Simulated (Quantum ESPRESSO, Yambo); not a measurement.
# Excitons of CdSe (F-43m): kernels and approximations, part 3 of 3

Wanted: excitons and ε₂ of CdSe (F-43m), with cost.

Quantum ESPRESSO 7.5 and Yambo 5.3.0; PBE and many-body steps on it, plane waves. Known limits of the many-body steps: not at the basis limit; exchange with frozen shells missing; mesh may overstate the screening; no spin-orbit coupling; coarse k mesh; bindings not settled in the k mesh.

So far. Step 10 (Finite momentum (q 3)): The lowest state lies at 2.367 eV.

### Step 12. One G vector in the direct term

Level of this step: Bethe-Salpeter equation on PBE with a scissors shift, plane waves, norm-conserving pseudopotentials (Yambo).

File bse10.in:

```
optics
bss
bse
em1s
dipoles
rim_cut
RandQpts= 1000000
RandGvec= 1 RL
Chimod= "HARTREE"
BSKmod= "SEX"
BSEmod= "resonant"
BSSmod= "d"
BSENGexx= 30 Ry
BSENGBlk= 1 RL
% BSEQptR
 1 | 1 |
%
% BSEBands
 16 | 23 |
%
% BEnRange
 0 | 5 | eV
%
% BDmRange
 0.1 | 0.1 | eV
%
BEnSteps= 101
% BLongDir
 1 | 0 | 0 |
%
% BndsRnXs
 1 | 79 |
%
NGsBlkXs= 6 Ry
% LongDrXs
 1 | 1 | 1 |
%
% KfnQP_E
 1.157 | 1.0 | 1.0 |
%
WRbsWF
```

Run with:

```
$ OMP_NUM_THREADS=1 mpirun -n 4 yambo -F bse10.in -J bse10,bse3_W -C bse10 > bse10.log
```

Output:

```text
 Yambo, version 5.3.0

 [02] CORE Variables Setup
 =========================

  [... cell, symmetries and grids as in the set-up ...]

  [02.05] Energies & Occupations
  ==============================

  [X] === General ===
  [X] Electronic Temperature                        :  0.000000  0.000000 [eV K]
  [X] Bosonic    Temperature                        :  0.000000  0.000000 [eV K]
  [X] Finite Temperature mode                       : no
  [X] El. density                                   :  0.62193E+24 [cm-3]
  [X] Fermi Level                                   :  7.361628 [eV]

  [X] === Gaps and Widths ===
  [X] Conduction Band Min                           :  0.547474 [eV]
  [X] Valence Band Max                              :  0.000000 [eV]
  [X] Filled Bands                                  :  18
  [X] Empty Bands                                   :   19  149
  [X] Direct Gap                                    :  0.547474 [eV]
  [X] Direct Gap localized at k                     :  1
  [X] Indirect Gap                                  :  0.547474 [eV]
  [X] Indirect Gap between kpts                     :  1  1
  [X] Last valence band width                       :  2.085577 [eV]
  [X] 1st conduction band width                     :  4.363902 [eV]

 [03] Transferred momenta grid and indexing
 ==========================================

 IBZ Q-points                                      :   8
 BZ  Q-points                                      :   64

 K/Q-points units:
 rlu = crystal or reduced units; cc = cartesian coordinates; iku = interal k-units

 Q [1]          [rlu]:  0.000000  0.000000  0.000000
 Q [2]          [rlu]: -0.74024E-17  0.64753E-17  0.25000
 Q [3]          [rlu]:  0.14805E-16 -0.12951E-16 -0.50000
[...]
[K+QP] Conduction Band Min                        :  1.704474 [eV]
  [K+QP] Valence Band Max                           :  0.000000 [eV]
  [K+QP] Filled Bands                               :  18
  [K+QP] Empty Bands                                :   19  149
  [K+QP] Direct Gap                                 :  1.704474 [eV]
  [K+QP] Direct Gap localized at k                  :  1
  [K+QP] Indirect Gap                               :  1.704474 [eV]
  [K+QP] Indirect Gap between kpts                  :  1  1
  [K+QP] Last valence band width                    :  2.085577 [eV]
  [K+QP] 1st conduction band width                  :  4.363902 [eV]

  [coarse-grid] Minimum Bare Gap        [ev]:  0.547474
  [coarse-grid] Minimum Gap Correction  [ev]:  1.157000

  Eqp @ K [1]
  -101.6338  -62.6943  -62.6943  -62.6943  -46.6522  -46.6522  -46.6522  -46.6486
   -46.649      -12.436      -7.8380      -7.8380      -7.8380      -7.4943      -7.4943     -0.40763E-09
  -0.76669E-10   0.0000       1.7045       7.1004       7.1004       7.1004       10.837       12.226
[...]
Eqp @ K [2]
[...]
Eqp @ K [3]
[...]
Eqp @ K [4]
[...]
Eqp @ K [5]
[...]
[... 2 further k-points ...]
  Eqp @ K [8]
[...]
14.06207  14.19007  16.74623  18.06290  18.83505  19.32525  19.43636  20.50458
   20.94538  22.91256  24.68842  24.99850  25.74163  25.99831  26.24719  26.51403

 [06] Dipoles
 ============

  [06.01] Setup: observables and procedures
  =========================================

  [WARNING] [r,Vnl^pseudo] included in position and velocity dipoles.

  [WARNING] In case H contains other non local terms, these are neglected

 [07] Static Dielectric Matrix
 =============================

    [08.01.05.02] Main kernel loop
    ==============================

    [08.01.05.03] Wave-Function Phases
    ==================================

    [BSE] WF phases found       :  52.83203 [o/o]

   [08.01.06] BSE solver(s) @q1
   ============================

   [08.01.07] Diago Solver @q1
   ===========================

 [11] Game Over & Game summary
```

The run ended normally, though the input holds a fault or crude settings.

The fault put into this input: one G vector in the direct term.

### Step 13. The runs together

```csv
run,mesh,transitions,broadening (eV),direct gap (eV),lowest state (eV),binding (eV),mesh cell's term (eV),tallest peak (eV),height
excitons,4×4×4,960,0.1,1.704,1.658,0.046,0.059,1.65,128
levels from G0W0,4×4×4,960,0.1,1.705,1.659,0.046,0.059,1.65,128
triplet (no exchange term),4×4×4,960,0.1,1.704,1.642,0.063,0.059,-,-
beyond Tamm-Dancoff,4×4×4,960,0.1,1.704,1.658,0.047,0.059,1.65,127
finite momentum (q 2),4×4×4,960,0.1,-,2.038,-,-,4.20,6.54
finite momentum (q 3),4×4×4,960,0.1,-,2.367,-,-,-,-
RPA with local fields (no direct term),4×4×4,960,0.1,1.704,-,-,-,1.70,115
```

### Step 14. What came out

* excitons: lowest state 1.658 eV (not settled in the k mesh)
* levels from G0W0: lowest state 1.659 eV (not settled in the k mesh)
* triplet (no exchange term): lowest state 1.642 eV (not settled in the k mesh)
* beyond Tamm-Dancoff: lowest state 1.658 eV (not settled in the k mesh)
* finite momentum (q 2): lowest state 2.038 eV (not settled in the k mesh)
* finite momentum (q 3): lowest state 2.367 eV (not settled in the k mesh)
* RPA with local fields (no direct term): tallest peak 1.7 eV

On the 4×4×4 mesh the lowest exciton lies at 1.658 eV, 0.046 eV below the direct gap; one cell of the mesh carries a screened Coulomb term of 0.06 eV, so this binding is not shown settled. Levels from G0W0, against «excitons (4×4×4)»: the lowest state stays within 0.01 eV (keys changed: KfnQP_E, BEnRange and BEnSteps). Triplet (no exchange term), against «excitons (4×4×4)»: the lowest state moves by −0.017 eV (keys changed: BSENGexx, BEnRange and BEnSteps). Triplets are dark. Beyond Tamm-Dancoff, against «excitons (4×4×4)»: the lowest state stays within 0.01 eV (keys changed: BSEmod, BEnRange and BEnSteps). Finite momentum (q 2), against «excitons (4×4×4)»: the lowest state moves by +0.380 eV (keys changed: BSEQptR, BEnRange and BEnSteps). Finite momentum (q 3), against «excitons (4×4×4)»: the lowest state moves by +0.708 eV (keys changed: BSEQptR, BEnRange and BEnSteps). RPA with local fields (no direct term), against «excitons (4×4×4)»: the tallest peak goes from 1.65 eV to 1.70 eV (keys changed: BSKmod, BSSmod and BSHayTrs). A rigid shift treats all transitions alike. In the G0W0 table the openings from the upper filled bands to the empty bands at the same k run from +0.78 to +1.48 eV (median +1.22), where the shift is +1.16 eV, so peaks stand off by such differences. Lines within a few meV of each other can be one level split by numerical noise, or distinct levels. Screening is static and electronic alone, and only transitions inside the band window count. The norm-conserving file of at least one element keeps a d shell over frozen s and p shells of the same row. Exchange with those shells is missing from the self-energy, an error of 0.3 to 0.9 eV in cases checked, whose sign depends on which edge lies on those atoms. The RPA ε∞ on this mesh reaches over 25; with a narrow direct gap a coarse mesh can overstate it, and the correction is then too small. The many-body steps are scalar-relativistic: spin-orbit coupling is not in them.

[Paths, hosts, dates, memory and timing lines, banners, echoed tables and standing remarks are left out of the program output.]

[Logs are printed without paths, hosts, clocks, repeated set-up lines and the standing remarks that a program may print on its own settings, such as how far it seeks lower states.]

[Runs of the session that timed out or met a known fault of the program may be left out.]

[Hosts, paths, dates, database ids (printed as entryN), source tags and the programs' standing remarks are cut or masked in the printed files.]
